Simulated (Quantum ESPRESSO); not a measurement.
## GdAlCu4: parallel moments in the primitive cell

Does GdAlCu4 keep a moment from a parallel start?

Calculated with Quantum ESPRESSO 7.5; PBE with U = 4.8 eV on Gd f (atomic projectors); plane waves with SSSP 1.3 efficiency PBE potentials, no spin-orbit coupling.

**1. Starting point**

It takes space group P-6m2 (No. 187, hexagonal). The conventional cell has a = 5.143 Å, b = 5.143 Å, c = 4.017 Å, α = 90.00°, β = 90.00°, γ = 120.00°. Nearest to Gd lie 15 Cu at 2.97 to 3.26 Å and 3 Al at 2.97 Å. Nearest to Al lie 9 Cu at 2.50 to 2.97 Å and 3 Gd at 2.97 Å. Nearest to Cu lie 6 Cu at 2.49 Å and 3 Gd at 2.97 Å and 3 Al at 2.97 Å. Nearest to Cu lie 6 Cu at 2.49 to 2.59 Å and 2 Al at 2.50 Å and 4 Gd at 3.26 Å. Farther neighbours are not listed.

The cell comes from Materials Project 2023-11-01, a database of computed structures, and need not be the stable phase.

The settings of this session are cheaper than careful work needs (see the inputs), so it shows what such settings give, not the properties of the crystal.

**2. Run 1, typed as ferro +**

The signs are those of the starting moments on the seeded atoms, the atoms that are given a moment.

pw.in

```
&CONTROL
  calculation = 'scf'
  prefix = 'pwscf'
  outdir = './tmp'
  pseudo_dir = './pseudo'
  disk_io = 'nowf'
/
&SYSTEM
  ibrav = 0
  nat = 6
  ntyp = 3
  ecutwfc = 50
  ecutrho = 396
  nbnd = 47
  occupations = 'smearing'
  smearing = 'fd'
  degauss = 0.00734986
  nspin = 2
  starting_magnetization(1) = 0.3889
  starting_magnetization(2) = 0
  starting_magnetization(3) = 0
/
&ELECTRONS
  conv_thr = 1.2d-08
  electron_maxstep = 150
  mixing_beta = 0.3
/
ATOMIC_SPECIES
Gd    157.2500 Gd.paw.z_18.atompaw.wentzcovitch.v1.2.upf
Al     26.9815 Al.pbe-n-kjpaw_psl.1.0.0.UPF
Cu     63.5460 Cu.paw.z_11.ld1.psl.v1.0.0-low.upf
CELL_PARAMETERS bohr
   9.7182887283    0.0000000000    0.0000000000
  -4.8591443642    8.4162849199    0.0000000000
   0.0000000000    0.0000000000    7.5905444665
ATOMIC_POSITIONS crystal
Gd      0.3333333300    0.6666666700    0.0000000000
Al      0.0000000000    0.0000000000    0.0000000000
Cu      0.6666666700    0.3333333300    0.0000000000
Cu      0.8323067500    0.1676932500    0.5000000000
Cu      0.8323067500    0.6646135100    0.5000000000
Cu      0.3353864900    0.1676932500    0.5000000000
K_POINTS automatic
4 4 4 0 0 0
HUBBARD {atomic}
U Gd-4f 4.8000
```

The run is started by

```
$ OMP_NUM_THREADS=1 mpirun -n 2 pw.x -nk 2 -in pw.in > pw.out
```

The program printed:

```text
Program PWSCF v.7.5 starts

     file Gd.paw.z_18.atompaw.wentzcovitch.v1.2.upf: wavefunction(s)  6S 0P 5D 0D 4F 0F renormalized
     file Al.pbe-n-kjpaw_psl.1.0.0.UPF: wavefunction(s)  3S 3P renormalized
     file Cu.paw.z_11.ld1.psl.v1.0.0-low.upf: wavefunction(s)  4S 3D renormalized
     Message from routine setup:
     using ibrav=0 with symmetry is DISCOURAGED, use correct ibrav instead

     K-points division:     npool     =       2
     Subspace diagonalization in iterative solution of the eigenvalue problem:

     G-vector sticks info
     --------------------
     sticks:   dense  smooth     PW     G-vecs:    dense   smooth      PW
     Sum        2575    1285    379                82459    29663    4681

     Using Slab Decomposition

     bravais-lattice index     =            0
     lattice parameter (alat)  =       9.7183  a.u.
     unit-cell volume          =     620.8450 (a.u.)^3
     number of atoms/cell      =            6
     number of atomic types    =            3
     number of electrons       =        65.00
     number of Kohn-Sham states=           47
     kinetic-energy cutoff     =      50.0000  Ry
     charge density cutoff     =     396.0000  Ry
     scf convergence threshold =      1.2E-08
     mixing beta               =       0.3000
     number of iterations used =            8  plain     mixing
     Exchange-correlation= SLA  PW   PBX  PBC
                           (   1   4   3   4   0   0   0)
     Hubbard projectors: atomic
     Hubbard parameters of DFT+U (Dudarev formulation) in eV:
     U(Gd-4f) =  4.8000

     Internal variables: lda_plus_u =T, lda_plus_u_kind = 0

     Internal variables: orbital_resolved =F, hub_pot_fix =F, apply_U = F

     celldm(1)=   9.718289  celldm(2)=   0.000000  celldm(3)=   0.000000
     celldm(4)=   0.000000  celldm(5)=   0.000000  celldm(6)=   0.000000

     crystal axes: (cart. coord. in units of alat)
               a(1) = (   1.000000   0.000000   0.000000 )
               a(2) = (  -0.500000   0.866025   0.000000 )
               a(3) = (   0.000000   0.000000   0.781058 )

     reciprocal axes: (cart. coord. in units 2 pi/alat)
               b(1) = (  1.000000  0.577350 -0.000000 )
               b(2) = (  0.000000  1.154701  0.000000 )
               b(3) = (  0.000000 -0.000000  1.280315 )

     PseudoPot. # 1 for Gd read from file:
     Gd.paw.z_18.atompaw.wentzcovitch.v1.2.upf
     Pseudo is Projector augmented-wave + core cor, Zval = 18.0
     Generated using ATOMPAW code
     Shape of augmentation charge: BESSEL
     Using radial grid of 1110 points,  8 beta functions with:
                l(1) =   0
                l(2) =   0
                l(3) =   1
                l(4) =   1
                l(5) =   2
                l(6) =   2
                l(7) =   3
                l(8) =   3
     Q(r) pseudized with 0 coefficients

     PseudoPot. # 2 for Al read from file:
     Al.pbe-n-kjpaw_psl.1.0.0.UPF
     Pseudo is Projector augmented-wave + core cor, Zval =  3.0
     Generated using "atomic" code by A. Dal Corso  v.5.1
     Shape of augmentation charge: PSQ
     Using radial grid of 1135 points,  6 beta functions with:
                l(1) =   0
                l(2) =   0
                l(3) =   1
                l(4) =   1
                l(5) =   2
                l(6) =   2
     Q(r) pseudized with 0 coefficients

     PseudoPot. # 3 for Cu read from file:
     Cu.paw.z_11.ld1.psl.v1.0.0-low.upf
     Pseudo is Projector augmented-wave + core cor, Zval = 11.0
     Generated using &quot;atomic&quot; code by A. Dal Corso  v.6.3MaX
     Shape of augmentation charge: PSQ
     Using radial grid of 1199 points,  6 beta functions with:
                l(1) =   0
                l(2) =   0
                l(3) =   1
                l(4) =   1
                l(5) =   2
                l(6) =   2
     Q(r) pseudized with 0 coefficients

     atomic species   valence    mass     pseudopotential
     Gd               18.00   157.25000     Gd( 1.00)
     Al                3.00    26.98150     Al( 1.00)
     Cu               11.00    63.54600     Cu( 1.00)

     Starting magnetic structure
     atomic species   magnetization
     Gd              0.389
     Al              0.000
     Cu              0.000

     12 Sym. Ops. (no inversion) found

   Cartesian axes

     site n.     atom                  positions (alat units)
         1        Gd     tau(   1) = (  -0.0000000   0.5773503   0.0000000  )
         2        Al     tau(   2) = (   0.0000000   0.0000000   0.0000000  )
         3        Cu     tau(   3) = (   0.5000000   0.2886751   0.0000000  )
         4        Cu     tau(   4) = (   0.7484601   0.1452266   0.3905289  )
         5        Cu     tau(   5) = (   0.5000000   0.5755722   0.3905289  )
         6        Cu     tau(   6) = (   0.2515399   0.1452266   0.3905289  )

     number of k points=    12  Fermi-Dirac smearing, width (Ry)=  0.0073
                       cart. coord. in units 2pi/alat
        k(    1) = (   0.0000000   0.0000000   0.0000000), wk =   0.0156250
        k(    2) = (   0.0000000   0.0000000   0.3200788), wk =   0.0312500
        k(    3) = (   0.0000000   0.0000000  -0.6401576), wk =   0.0156250
        k(    4) = (   0.0000000   0.2886751   0.0000000), wk =   0.0937500
        k(    5) = (   0.0000000   0.2886751   0.3200788), wk =   0.1875000
        [... 7 further k-points ...]

     Dense  grid:    82459 G-vectors     FFT dimensions: (  64,  64,  50)

     Smooth grid:    29663 G-vectors     FFT dimensions: (  45,  45,  36)

     Generating pointlists ...
     new r_m :   0.2382 (alat units)  2.3145 (a.u.) for type    1
     new r_m :   0.2008 (alat units)  1.9511 (a.u.) for type    2
     new r_m :   0.1999 (alat units)  1.9426 (a.u.) for type    3

     Initial potential from superposition of free atoms

     starting charge      64.9916, renormalised to      65.0000

     STARTING HUBBARD OCCUPATIONS:

     =================== HUBBARD OCCUPATIONS ===================
     ------------------------ ATOM    1 ------------------------
     Tr[ns(  1)] (up, down, total) =   7.00000  0.00000  7.00000
     Atomic magnetic moment for atom   1 =   7.00000
     [... lines left out ...]
     Number of occupied Hubbard levels =    7.0000

     Atomic wfc used for Hubbard projectors are NOT orthogonalized

     Starting wfcs are   72 randomized atomic wfcs
     Checking if some PAW data can be deallocated...

     Self-consistent Calculation

     iteration #  1     ecut=    50.00 Ry     beta= 0.30
     Davidson diagonalization with overlap
     ethr =  1.00E-02,  avg # of iterations =  3.2

     =================== HUBBARD OCCUPATIONS ===================
     ------------------------ ATOM    1 ------------------------
     Tr[ns(  1)] (up, down, total) =   7.00799  0.05198  7.05997
     Atomic magnetic moment for atom   1 =   6.95602
     [... lines left out ...]
     Number of occupied Hubbard levels =    7.0600

     total energy              =   -1575.72089880 Ry
     estimated scf accuracy    <       0.67677765 Ry

     total magnetization       =     7.82 Bohr mag/cell
     absolute magnetization    =     7.89 Bohr mag/cell

     iteration #  2     ecut=    50.00 Ry     beta= 0.30
     Davidson diagonalization with overlap
     ethr =  1.04E-03,  avg # of iterations =  2.6

     total energy              =   -1575.87284480 Ry
     estimated scf accuracy    <       0.34981875 Ry

     total magnetization       =     7.54 Bohr mag/cell
     absolute magnetization    =     7.61 Bohr mag/cell

     iteration #  3     ecut=    50.00 Ry     beta= 0.30
     Davidson diagonalization with overlap
     ethr =  5.38E-04,  avg # of iterations =  2.7

     total energy              =   -1575.97573420 Ry
     estimated scf accuracy    <       0.09242735 Ry

     total magnetization       =     7.67 Bohr mag/cell
     absolute magnetization    =     7.73 Bohr mag/cell

     [... further iterations left out ...]

     iteration # 10     ecut=    50.00 Ry     beta= 0.30
     Davidson diagonalization with overlap
     ethr =  5.09E-09,  avg # of iterations =  4.2

     total energy              =   -1575.98721515 Ry
     estimated scf accuracy    <       0.00000096 Ry

     total magnetization       =     7.34 Bohr mag/cell
     absolute magnetization    =     7.41 Bohr mag/cell

     iteration # 11     ecut=    50.00 Ry     beta= 0.30
     Davidson diagonalization with overlap
     ethr =  1.48E-09,  avg # of iterations =  2.0

     total energy              =   -1575.98721600 Ry
     estimated scf accuracy    <       0.00000014 Ry

     total magnetization       =     7.34 Bohr mag/cell
     absolute magnetization    =     7.41 Bohr mag/cell

     iteration # 12     ecut=    50.00 Ry     beta= 0.30
     Davidson diagonalization with overlap
     ethr =  2.08E-10,  avg # of iterations =  4.0

     total energy              =   -1575.98721663 Ry
     estimated scf accuracy    <       0.00000004 Ry

     total magnetization       =     7.33 Bohr mag/cell
     absolute magnetization    =     7.41 Bohr mag/cell

     iteration # 13     ecut=    50.00 Ry     beta= 0.30
     Davidson diagonalization with overlap
     ethr =  5.40E-11,  avg # of iterations =  2.6

     Magnetic moment per site  (integrated on atomic sphere of radius R)
     atom   1 (R=0.238)  charge= 15.4799  magn=  7.0994
     atom   2 (R=0.201)  charge=  1.2410  magn= -0.0022
     atom   3 (R=0.200)  charge=  9.7089  magn=  0.0037
     atom   4 (R=0.200)  charge=  9.7037  magn=  0.0032
     atom   5 (R=0.200)  charge=  9.7037  magn=  0.0032
     atom   6 (R=0.200)  charge=  9.7037  magn=  0.0032

     End of self-consistent calculation

     =================== HUBBARD OCCUPATIONS ===================
     ------------------------ ATOM    1 ------------------------
     Tr[ns(  1)] (up, down, total) =   7.01025  0.03177  7.04202
     Atomic magnetic moment for atom   1 =   6.97848
     [... lines left out ...]
     Number of occupied Hubbard levels =    7.0420

     [... lines left out ...]
     the Fermi energy is    12.4023 ev

!    total energy              =   -1575.98721668 Ry
     total all-electron energy =    -14409.649063 Ry
     estimated scf accuracy    <          6.9E-09 Ry
     smearing contrib. (-TS)   =      -0.00750391 Ry
     internal energy E=F+TS    =   -1575.97971277 Ry

     The total energy is F=E-TS. E is the sum of the following terms:
     one-electron contribution =    -251.48267599 Ry
     hartree contribution      =     205.14630754 Ry
     xc contribution           =    -204.70973898 Ry
     ewald contribution        =    -465.21878431 Ry
     Hubbard energy            =       0.00376550 Ry
     one-center paw contrib.   =    -859.71858652 Ry

     total magnetization       =     7.33 Bohr mag/cell
     absolute magnetization    =     7.41 Bohr mag/cell

     convergence has been achieved in  13 iterations

=------------------------------------------------------------------------------=
   JOB DONE.
=------------------------------------------------------------------------------=
```

Wall time 97 s (2 MPI ranks of Arm Neoverse V2, shared host); peak memory 1 GiB.

Spin moment in the atom's sphere by atom:

| atom | spin moment in the atom's sphere (μB) |
| --- | --- |
| Gd1 | 7.10 |
| Al2 | 0.00 |
| Cu3 | 0.00 |
| Cu4 | 0.00 |
| Cu5 | 0.00 |
| Cu6 | 0.00 |

Read from the output:

| Item | Value |
| --- | --- |
| smearing term TS | 0.1021 eV |
| magnetization | 7.332 μB |
| absolute magnetization | 7.405 μB |
| final state | ferromagnetic |

Spin density in the ab plane at fractional z = 0.000, with atoms of Gd and Al and Cu within 0.2 Å of it.

Values in units of 1e0 e/Å³, 13 rows by 14 columns, each cell a mean:
```
0.0 0.0 0.0 0.0 0.0 0.0 0.0 0.0 0.0 0.0 0.0 0.0 0.0 0.0
0.0 0.0 0.0 0.0 0.1 0.2 0.3 0.1 0.0 0.0 0.0 0.0 0.0 0.0
0.0 0.0 0.0 0.2 1.6 3.2 2.3 0.4 0.0 0.0 0.0 0.0 0.0 0.0
0.0 0.0 0.1 2.0 6.8 8.1 3.9 0.4 0.0 0.0 0.0 0.0 0.0 0.0
0.0 0.0 0.7 4.8 9.3 7.0 2.0 0.1 0.0 0.0 0.0 0.0 0.0 0.0
0.0 0.1 0.9 3.5 4.3 1.9 0.3 0.0 0.0 0.0 0.0 0.0 0.0 0.0
0.0 0.0 0.3 0.7 0.5 0.1 0.0 0.0 0.0 0.0 0.0 0.0 0.0 0.0
0.0 0.0 0.0 0.0 0.0 0.0 0.0 0.0 0.0 0.0 0.0 0.0 0.0 0.0
0.0 0.0 0.0 0.0 0.0 0.0 0.0 0.0 0.0 0.0 0.0 0.0 0.0 0.0
0.0 0.0 0.0 0.0 0.0 0.0 0.0 0.0 0.0 0.0 0.0 0.0 0.0 0.0
0.0 0.0 0.0 0.0 0.0 0.0 0.0 0.0 0.0 0.0 0.0 0.0 0.0 0.0
0.0 0.0 0.0 0.0 0.0 0.0 0.0 0.0 0.0 0.0 0.0 0.0 0.0 0.0
0.0 0.0 0.0 0.0 0.0 0.0 0.0 0.0 0.0 0.0 0.0 0.0 0.0 0.0
```
Columns run along a (5.1 Å), rows up along b (5.1 Å). Atoms in or near the plane, at fractional coordinates: Gd at (0.33, 0.67), Al at (0.00, 0.00), Cu at (0.67, 0.33).

Valence density in the ab plane at fractional z = 0.000, with atoms of Gd and Al and Cu within 0.2 Å of it. It is the smooth field of the valence electrons, not physical close to the nuclei.

Values in e/Å³, 13 rows by 14 columns, each cell a mean:
```
 0  0  0  0  0  0  0  0  0  0  0  0  0  0
 0  0  0  0  1  1  1  1  0  0  0  0  0  0
 0  0  0  1  3  5  4  2  0  0  0  0  0  0
 0  0  1  4  9 11  6  2  0  0  0  0  0  0
 0  0  2  7 12 10  4  1  0  0  0  0  0  0
 0  1  2  6  7  4  1  0  0  0  0  0  0  0
 0  0  1  2  2  1  0  0  0  1  2  1  0  0
 0  0  0  0  0  0  0  0  2 10 10  2  0  0
 0  0  0  0  0  0  0  1 10 24 11  1  0  0
 0  0  0  0  0  0  0  2  8  9  2  0  0  0
 0  0  0  0  0  0  0  1  1  1  0  0  0  0
 0  0  0  0  0  0  0  0  0  0  0  0  0  0
 0  0  0  0  0  0  0  0  0  0  0  0  0  0
```
Columns run along a (5.1 Å), rows up along b (5.1 Å). Atoms in or near the plane, at fractional coordinates: Gd at (0.33, 0.67), Al at (0.00, 0.00), Cu at (0.67, 0.33).

(Part 1 of 2 ends here.)

[Logs and program files are shortened in this print: banners, set-up blocks, solver, clock and traceback lines can be left out without a mark of their own.]

[Logs are printed without paths, hosts, clocks, repeated set-up lines and the standing remarks that a program may print on its own settings, such as how far it seeks lower states.]

[Hosts, paths, dates, database ids (printed as entryN), source tags and the programs' standing remarks are cut or masked in the printed files.]

[Where a cell is said to come from a database of computed structures, the database is the Materials Project.]
